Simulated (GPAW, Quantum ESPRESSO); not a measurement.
# Near-edge structure at the O K edge of Sr2GaSbO6 (Fm-3m), part 2 of 3

Aim: the near-edge shape at the O K edge of Sr2GaSbO6 (Fm-3m), and what the core hole does to it.

Quantum ESPRESSO 7.5; X-ray absorption near-edge structure, plane-wave PAW LDA, one-electron final states by a Lanczos continued fraction.

So far. Step 2 (Ground state of the crystal): On this mesh the highest filled and lowest empty levels lie 0.51 eV apart, but the smearing tails reach them, so the set-up went on as for a metal, with the excited electron kept in a neutral cell. Step 3 (Spectrum without a core hole, O atom 5): Main maxima below 24 eV (height): 3.8 eV (0.74), 7.9 eV (2.17), 9.9 eV (2.22), 12.7 eV (1.95), 18.8 eV (0.72) and 21.0 eV (0.90). A K edge sees empty p states on the absorber.

## (6) The atom with a core hole

Level of this step: all-electron atom with a core hole and its PAW potential, LDA, scalar-relativistic (Quantum ESPRESSO).

The final state has one core electron fewer, so a PAW data set is made for an atom with that hole.

Input file O.lda-n-kjpaw-1sch.ld1.in:

```
&input
   title='O', zed=8., rel=1, iswitch=3, dft='PZ',
   config='1s1 2s2 2p5'
/
&inputp
   file_pseudopw='O.lda-n-kjpaw-1sch.UPF', author='',
   lpaw=.true.,
   pseudotype=3,
   lloc=-1,
   rcloc=1.1,
   which_augfun='PSQ',
   rmatch_augfun_nc=.true.,
   nlcc=.true.,
   new_core_ps=.true.,
   rcore=0.7,
   tm=.true.,
   zval=7,
   lgipaw_reconstruction=.true., use_paw_as_gipaw=.true.
/
4
2S  1  0  2.00  0.00  1.00  1.30  0.0
2S  1  0  0.00  1.00  1.00  1.30  0.0
2P  2  1  5.00  0.00  0.90  1.35  0.0
2P  2  1  0.00  0.05  0.90  1.35  0.0
```

On the command line:

```
ld1.x < O.lda-n-kjpaw-1sch.ld1.in > O.lda-n-kjpaw-1sch.ld1.out
```

Output:

```text
     [... banner and references ...]
PAW data will be used for GIPAW calculation
     --------------------------- All-electron run ----------------------------

     O
     scalar relativistic calculation

     atomic number is  8.00
     dft =PZ   lsd =0 sic =0 latt =0  beta=0.20 tr2=1.0E-14
     Exchange-correlation= PZ
                           (   1   1   0   0   0   0   0)
     mesh =1095 r(mesh) =  99.04343 a.u. xmin = -7.00 dx = 0.01250
     1 Ry =  13.60569312 eV, c = 137.03599908

     n l     nl                  e(Ry)          e(Ha)          e(eV)
     1 0     1S 1( 1.00)       -41.9355       -20.9678      -570.5619
     2 0     2S 1( 2.00)        -1.9275        -0.9637       -26.2246
     2 1     2P 1( 5.00)        -0.8665        -0.4332       -11.7888

     final scf error:  4.0E-15 reached in  24 iterations

     Etot =    -110.050736 Ry,     -55.025368 Ha,   -1497.316544 eV

     Ekin =     109.503055 Ry,      54.751527 Ha,    1489.864957 eV
     Encl =    -270.735536 Ry,    -135.367768 Ha,   -3683.544616 eV
     Eh   =      63.959833 Ry,      31.979916 Ha,     870.217855 eV
     Exc  =     -12.778088 Ry,      -6.389044 Ha,    -173.854739 eV

     normalization and overlap integrals

     s(1S/1S) =  1.000000  <r> =   0.1934  <r2> =    0.0503  r(max) =   0.1266
     s(1S/2S) = -0.000240
     s(2S/2S) =  1.000000  <r> =   1.0741  <r2> =    1.4086  r(max) =   0.8151
     s(2P/2P) =  1.000000  <r> =   1.0981  <r2> =    1.6070  r(max) =   0.7104

     ------------------------ End of All-electron run ------------------------

     --------------------- Generating PAW atomic setup --------------------

      Generating local potential from pseudized AE potential:
      Matching radius rcloc =   1.1000

[...]
(   1   1   0   0   0   0   0)
     mesh =1095 r(mesh) =  99.04343 a.u. xmin = -7.00 dx = 0.01250
     1 Ry =  13.60569312 eV, c = 137.03599908

     n l     nl                  e(Ry)          e(Ha)          e(eV)
[...]
final scf error:  4.0E-15 reached in  24 iterations

     Etot =    -110.050736 Ry,     -55.025368 Ha,   -1497.316544 eV

     Ekin =     109.503055 Ry,      54.751527 Ha,    1489.864957 eV
     Encl =    -270.735536 Ry,    -135.367768 Ha,   -3683.544616 eV
     Eh   =      63.959833 Ry,      31.979916 Ha,     870.217855 eV
     Exc  =     -12.778088 Ry,      -6.389044 Ha,    -173.854739 eV

     normalization and overlap integrals

     s(1S/1S) =  1.000000  <r> =   0.1934  <r2> =    0.0503  r(max) =   0.1266
     s(1S/2S) = -0.000240
     s(2S/2S) =  1.000000  <r> =   1.0741  <r2> =    1.4086  r(max) =   0.8151
     s(2P/2P) =  1.000000  <r> =   1.0981  <r2> =    1.6070  r(max) =   0.7104

     ------------------------ End of All-electron run ------------------------

     ---------------------- Testing the pseudopotential ----------------------

     O
     scalar relativistic calculation

     atomic number is  8.00   valence charge is  7.00
     dft = SLA  PZ   NOGX NOGC   lsd =0 sic =0 latt =0  beta=0.20 tr2=1.0E-14
     mesh =1095 r(mesh) =  99.04343 xmin = -7.00 dx = 0.01250

     n l     nl             e AE (Ry)        e PS (Ry)    De AE-PS (Ry)
     1 0     2S   1( 2.00)       -1.92747       -1.92748        0.00000
     2 1     2P   1( 5.00)       -0.86646       -0.86647        0.00001

     eps = 5.7E-18  iter =  4

     Etot =    -110.050736 Ry,     -55.025368 Ha,   -1497.316544 eV
     Etotps =   -50.907907 Ry,     -25.453954 Ha,    -692.637362 eV

     Ekin =      48.297585 Ry,      24.148792 Ha,     657.122117 eV
     Encl =    -128.150435 Ry,     -64.075217 Ha,   -1743.575486 eV
     Ehrt =      41.723026 Ry,      20.861513 Ha,     567.670689 eV
     Ecxc =     -12.778083 Ry,      -6.389042 Ha,    -173.854681 eV
     (Ecc =      -0.066544 Ry,      -0.033272 Ha,      -0.905381 eV)

     ---------------------- End of pseudopotential test ----------------------
```

The job ended after 0.64 s (1 MPI rank of Arm Neoverse V1, shared host; peak memory 0.12 GiB).

Removing the core electron and adding it to the valence shell costs the free atom 530.6 eV.

## (7) Cell with XCH, O atom 5

The holes are 5.6 Å apart. The excited electron is kept in the cell, where it fills the lowest empty states and screens the hole.

Input file scf.in:

```
&control
   calculation='scf', prefix='x', pseudo_dir='../pp', outdir='tmp', tprnfor=.true.
/
&system
   ibrav=0, nat=10, ntyp=5, nbnd=47
   ecutwfc=50, ecutrho=360
   occupations='smearing', smearing='mv', degauss=0.015
/
&electrons
   conv_thr=1.0e-07, electron_maxstep=120
   mixing_beta=0.5
/
ATOMIC_SPECIES
Sb 1.0 Sb.lda-n-kjpaw.UPF
Sr 1.0 Sr.lda-spn-kjpaw.UPF
Ga 1.0 Ga.lda-dnl-kjpaw.UPF
O0 1.0 O.lda-n-kjpaw-1sch.UPF
O 1.0 O.lda-n-kjpaw.UPF
CELL_PARAMETERS angstrom
  0.00000000 3.98871900 3.98871900
  3.98871900 0.00000000 3.98871900
  3.98871900 3.98871900 0.00000000
ATOMIC_POSITIONS crystal
Sb   0.50000000 0.50000000 0.50000000
Sr   0.75000000 0.75000000 0.75000000
Sr   0.25000000 0.25000000 0.25000000
Ga   0.00000000 0.00000000 0.00000000
O0   0.25011200 0.74988800 0.74988800
O    0.25011200 0.74988800 0.25011200
O    0.74988800 0.25011200 0.25011200
O    0.74988800 0.74988800 0.25011200
O    0.25011200 0.25011200 0.74988800
O    0.74988800 0.25011200 0.74988800
K_POINTS automatic
6 6 6 0 0 0
```

On the command line:

```
OMP_NUM_THREADS=1 mpirun --oversubscribe --bind-to none -np 4 pw.x -nk 4 -in scf.in > scf.out
```

Output:

```text
     [... banner and references ...]
[banner, memory and clock lines left out]
using ibrav=0 with symmetry is DISCOURAGED, use correct ibrav instead

     G-vector sticks info

     bravais-lattice index     =            0
     lattice parameter (alat)  =      10.6598  a.u.
     unit-cell volume          =     856.4991 (a.u.)^3
     number of atoms/cell      =           10
     number of atomic types    =            5
     number of electrons       =        75.00
     number of Kohn-Sham states=           47
     kinetic-energy cutoff     =      50.0000  Ry
     charge density cutoff     =     360.0000  Ry
     scf convergence threshold =      1.0E-07
     mixing beta               =       0.5000
     number of iterations used =            8  plain     mixing
     Exchange-correlation= SLA  PZ   NOGX NOGC
                           (   1   1   0   0   0   0   0)

     celldm(1)=  10.659757  celldm(2)=   0.000000  celldm(3)=   0.000000
     celldm(4)=   0.000000  celldm(5)=   0.000000  celldm(6)=   0.000000

     crystal axes: (cart. coord. in units of alat)
               a(1) = (   0.000000   0.707107   0.707107 )
               a(2) = (   0.707107   0.000000   0.707107 )
               a(3) = (   0.707107   0.707107   0.000000 )

     reciprocal axes: (cart. coord. in units 2 pi/alat)
               b(1) = ( -0.707107  0.707107  0.707107 )
               b(2) = (  0.707107 -0.707107  0.707107 )
               b(3) = (  0.707107  0.707107 -0.707107 )

     PseudoPot. #1 for Sb:     Pseudo is Projector augmented-wave + core cor, Zval =  5.0

     PseudoPot. #2 for Sr:     Pseudo is Projector augmented-wave + core cor, Zval = 10.0

[...]
Davidson diagonalization with overlap
     ethr =  9.39E-10,  avg # of iterations =  4.0

     End of self-consistent calculation

          k = 0.0000 0.0000 0.0000 (  5029 PWs)   bands (ev):

   -24.3763 -24.3275 -12.8645  -9.1991  -7.9245  -7.9245  -7.3393  -7.3058
    -6.6991  -6.6991  -6.5421  -6.3860  -6.3860  -6.3425  -4.1243  -4.1243
    -4.0457  -3.9670  -3.7356  -1.8842   1.5309   2.0053   2.0053   3.8452
     3.8452   5.9468   5.9647   6.5676   6.5676   7.4501   7.6638   7.7565
     7.7565   7.9545   8.5521   8.5521   8.6952   9.0475  13.1397  13.4309
    13.8247  14.0131  14.0131  14.3702  15.5039  15.6459  15.6459

     [... bands of 29 further k-points ...]

     the Fermi energy is    12.0090 ev

!    total energy              =   -1370.21542262 Ry
     total all-electron energy =    -30397.556455 Ry
     estimated scf accuracy    <       0.00000009 Ry
     smearing contrib. (-TS)   =      -0.00030350 Ry
     internal energy E=F+TS    =   -1370.21511912 Ry

     The total energy is F=E-TS. E is the sum of the following terms:
     one-electron contribution =    -173.26458298 Ry
     hartree contribution      =     144.92675516 Ry
     xc contribution           =    -138.60346300 Ry
     ewald contribution        =    -369.07219506 Ry
     one-center paw contrib.   =    -834.20163323 Ry

     convergence has been achieved in  12 iterations

     Forces acting on atoms (cartesian axes, Ry/au):

     atom    1 type  1   force =    -0.17079028    0.00000000   -0.00000000
     atom    2 type  2   force =    -0.00011619   -0.00000000    0.00000000
     atom    3 type  2   force =    -0.00011619   -0.00000000    0.00000000
[...]
atom    9 type  5   force =     0.00016726    0.00000000   -0.05400549
     atom   10 type  5   force =     0.00016726    0.05400549    0.00000000

     Total force =     0.248200     Total SCF correction =     0.000256

     XML data file, charge density, pseudopotentials, collected wavefunctions
```

It took 72 s on 4 MPI ranks; peak memory 0.24 GiB.

Energy with the hole: -413579.825 eV, cores included.

## (8) Spectrum with XCH, O atom 5

The Lanczos recursion gives the spectrum without computing empty bands; each polarisation needs a run of its own on the full k mesh. xe0 is set between filled and empty states, and states below it are cut, here at the Fermi level, which holds the excited electron. The file of filecore holds the core orbital, taken from the hole-free data set.

Input file xspectra.in:

```
&input_xspectra
   calculation='xanes_dipole', edge='K'
   prefix='x', outdir='tmp', xiabs=4, xe0=12.009
   xonly_plot=.false., x_save_file='xanes.sav'
   xniter=3000, xcheck_conv=20, xerror=0.005
   xcoordcrys=.false., xepsilon(1)=1, xepsilon(2)=0, xepsilon(3)=0
/
&plot
   xnepoint=413, xemin=-10, xemax=45, terminator=.true., cut_occ_states=.true.
   xgamma=0.4
/
&pseudos
   filecore='../O.wfc'
/
&cut_occ
   cut_desmooth=0.1, cut_stepl=0.05, cut_stepu=0.05, cut_ierror=1e-5
/
7 7 7 0 0 0
```

xspectra_1.in, as its differences from xspectra.in of step 8:

```diff
@@ -5,3 +5,3 @@
    xniter=3000, xcheck_conv=20, xerror=0.005
-   xcoordcrys=.false., xepsilon(1)=1, xepsilon(2)=0, xepsilon(3)=0
+   xcoordcrys=.false., xepsilon(1)=0, xepsilon(2)=1, xepsilon(3)=0
 /
```

On the command line:

```
OMP_NUM_THREADS=1 mpirun --oversubscribe --bind-to none -np 4 xspectra.x -nk 4 -in xspectra.in > xspectra.out
```

Output:

```text
     [... banner and references ...]
Reading input_file

     calculation: xanes_dipole

     xepsilon  [cartesian coordinates]:   1.000000   0.000000   0.000000

     xonly_plot: FALSE
        => complete calculation: Lanczos + spectrum plot

     filecore (core-wavefunction file): ../O.wfc

     main plot parameters:
        cut_occ_states: TRUE
        gamma_mode:  constant
        -> using xgamma [eV]:  0.40
        xemin [eV]: -10.00
        xemax [eV]:  45.00
        xnepoint:  413
        xe0 [eV]:  12.009000 (energy zero read in input file)

     WARNING: variable ef_r is obsolete

                      Reading SCF save directory: x.save

     tmp/x.save/

     Exchange-correlation= PZ
                           (   1   1   0   0   0   0   0)

     G-vector sticks info

                           Getting the Fermi energy

     From SCF save directory:
        ehomo [eV]:   12.3385 (highest occupied level)
        elumo [eV]:   12.4561 (lowest occupied level)
        ef    [eV]:   12.3385

     -> ef (in eV) will be written in x_save_file

                           Energy zero of the spectrum

     -> ef will NOT be used as energy zero of the spectrum
       (because xe0 read in input file)

     G-vector sticks info

     bravais-lattice index     =            0
     lattice parameter (alat)  =      10.6598  a.u.
     unit-cell volume          =     856.4991 (a.u.)^3
     number of atoms/cell      =           10
     number of atomic types    =            5
     number of electrons       =        75.00
     number of Kohn-Sham states=           47
     kinetic-energy cutoff     =      50.0000  Ry
     charge density cutoff     =     360.0000  Ry
     Exchange-correlation= PZ
                           (   1   1   0   0   0   0   0)

     celldm(1)=  10.659757  celldm(2)=   0.000000  celldm(3)=   0.000000
     celldm(4)=   0.000000  celldm(5)=   0.000000  celldm(6)=   0.000000

     crystal axes: (cart. coord. in units of alat)
               a(1) = (   0.000000   0.707107   0.707107 )
               a(2) = (   0.707107   0.000000   0.707107 )
               a(3) = (   0.707107   0.707107   0.000000 )

     reciprocal axes: (cart. coord. in units 2 pi/alat)
               b(1) = ( -0.707107  0.707107  0.707107 )
               b(2) = (  0.707107 -0.707107  0.707107 )
               b(3) = (  0.707107  0.707107 -0.707107 )

     PseudoPot. #1 for Sb:     Pseudo is Projector augmented-wave + core cor, Zval =  5.0

     PseudoPot. #2 for Sr:     Pseudo is Projector augmented-wave + core cor, Zval = 10.0

     PseudoPot. #3 for Ga:     Pseudo is Projector augmented-wave + core cor, Zval = 13.0

     ../pp/O.lda-n-kjpaw-1sch.UPF
     Pseudo is Projector augmented-wave + core cor, Zval =  7.0
     Shape of augmentation charge: PSQ
     Using radial grid of 1095 points,  4 beta functions with:
                l(1) =   0
                l(2) =   0
                l(3) =   1
                l(4) =   1
     Q(r) pseudized with 0 coefficients

     ../pp/O.lda-n-kjpaw.UPF
     Pseudo is Projector augmented-wave + core cor, Zval =  6.0
     Shape of augmentation charge: PSQ
     Using radial grid of 1095 points,  4 beta functions with:
                l(1) =   0
                l(2) =   0
                l(3) =   1
                l(4) =   1
     Q(r) pseudized with 0 coefficients

     atomic species   valence    mass     pseudopotential
     Sb                5.00     1.00000     Sb( 1.00)
     Sr               10.00     1.00000     Sr( 1.00)
     Ga               13.00     1.00000     Ga( 1.00)
     O0                7.00     1.00000     O ( 1.00)
     O                 6.00     1.00000     O ( 1.00)

      8 Sym. Ops. (no inversion) found

   Cartesian axes

     site n.     atom                  positions (alat units)
         1        Sb     tau(   1) = (   0.7071068   0.7071068   0.7071068  )
         2        Sr     tau(   2) = (   1.0606602   1.0606602   1.0606602  )
         3        Sr     tau(   3) = (   0.3535534   0.3535534   0.3535534  )
[...]
7        O      tau(   7) = (   0.3537118   0.7071068   0.7071068  )
         8        O      tau(   8) = (   0.7071068   0.7071068   1.0605018  )
         9        O      tau(   9) = (   0.7071068   0.7071068   0.3537118  )
        10        O      tau(  10) = (   0.7071068   1.0605018   0.7071068  )

     number of k points=   343  Marzari-Vanderbilt smearing, width (Ry)=  0.0150

     Number of k-points >= 100: set verbosity='high' to print them.

     Dense  grid:    98741 G-vectors     FFT dimensions: (  72,  72,  72)

     Smooth grid:    40821 G-vectors     FFT dimensions: (  48,  48,  48)

     The potential is recalculated from file :
     tmp/x.save/charge-density

     Starting wfcs are   53 atomic wfcs
     Checking if some PAW data can be deallocated...

               Reading core wavefunction file for the absorbing atom

     ../O.wfc successfully read

                              Attributing the PAW radii
                     for the absorbing atom [units: Bohr radius]

        PAW proj 1: r_paw(l= 0)= 1.95  (1.5*r_cut)
        PAW proj 2: r_paw(l= 0)= 1.95  (1.5*r_cut)
        PAW proj 3: r_paw(l= 1)= 2.03  (1.5*r_cut)
        PAW proj 4: r_paw(l= 1)= 2.03  (1.5*r_cut)

        NB: The calculation will not necessary use all these r_paw values.
            - For a edge in the electric-dipole approximation,
              only the r_paw(l=1) values are used.
            - For a K edge in the electric-quadrupole approximation,
              only the r_paw(l=2) values are used.

            - For a L2 or L3 edge in the electric-quadrupole approximation,

              all projectors (s, p and d) are used.

                          Starting XANES calculation
                     in the electric dipole approximation

     Method of calculation based on the Lanczos recursion algorithm
        - STEP 1: Construction of a kpoint-dependent Lanczos basis,
          in which the Hamiltonian is tridiagonal (each 'iter'
          corresponds to the calculation of one more Lanczos vector)
        - STEP 2: Calculation of the cross-section as a continued fraction
          averaged over the k-points.

     ... Begin STEP 1 ...

        Radial transition matrix element(s) used in the calculation of the
        initial vector of the Lanczos basis (|tilde{phi}_abs> normalized)
        | For PAW proj. (l=1) #1: radial matrix element =   0.161351071
        | For PAW proj. (l=1) #2: radial matrix element =   0.207521030

NB: the    86 k-point are not all listed below because npool=  4
        |-------------------------------------------------------------
        ! k-point #     1:  ( 0.0000,  0.0000,  0.0000),  0.0058,   1
        |-------------------------------------------------------------
 okvan= T
        |   Norm of the initial Lanczos vector: 0.11101754E+00
        |   Estimated error at iter     20:   1.00537426
        |   Estimated error at iter     40:   0.36199776
        |   Estimated error at iter     60:   0.58079157
        |   Estimated error at iter     80:   0.32194655
        |   Estimated error at iter    100:   0.05288993
[...]
!   => CONVERGED at iter    180 with error=  0.00352786
        |-------------------------------------------------------------
        ! k-point #     2:  ( 0.1010,  0.1010, -0.1010),  0.0058,   1
        |-------------------------------------------------------------
 okvan= T
        |   Norm of the initial Lanczos vector: 0.11103661E+00
[...]
!   => CONVERGED at iter    320 with error=  0.00467336
        |-------------------------------------------------------------
     [... 83 further k-points ...]
        ! k-point #    86:  ( 0.5051, -0.3030,  0.5051),  0.0058,   1
        |-------------------------------------------------------------
 okvan= T
        |   Norm of the initial Lanczos vector: 0.11106131E+00
[...]
|   Estimated error at iter    360:   0.01137810
        |   Estimated error at iter    380:   0.00770648
        |   Estimated error at iter    400:   0.00704114
        !   => CONVERGED at iter    420 with error=  0.00350316

     Results of STEP 1 successfully written in x_save_file
     x_save_file name:
     ->  xanes.sav
     x_save_file version:  2

     ... End STEP 1 ...

     ... Begin STEP 2 ...

     The spectrum is calculated using the following parameters:
        xe0 [eV]:   12.0090
        the occupied states are elimintate from the spectrum
        xemin [eV]: -10.00
        xemax [eV]:  45.00
        xnepoint:  413
        constant broadening parameter [eV]:    0.400
        Core level energy [eV]:  -543.1
         (from electron binding energy of neutral atoms in X-ray data booklet)

     Cross-section successfully written in xanes.dat

     ... End STEP 2 ...

                                END JOB XSpectra
```

Elapsed: 5.5 min, on 4 MPI ranks; peak memory 0.18 GiB; 22 min of CPU time.

(Continued in part 3 of 3.)

[Banner, clock and machine lines of the logs are left out without a mark of their own.]

[Logs are printed without paths, hosts, clocks, repeated set-up lines and the standing remarks that a program may print on its own settings, such as how far it seeks lower states.]

[Hosts, paths, dates, database ids (printed as entryN), source tags and the programs' standing remarks are cut or masked in the printed files.]

[Lists of maxima count a maximum above −3 eV only where it reaches 4 % of the highest in the window and stands out from its surroundings by 2 % of it (1.5 % where it reaches 55 %); shoulders and weaker maxima are passed over, and of the rest the first, up to two pre-edge ones and the few strongest are named.]
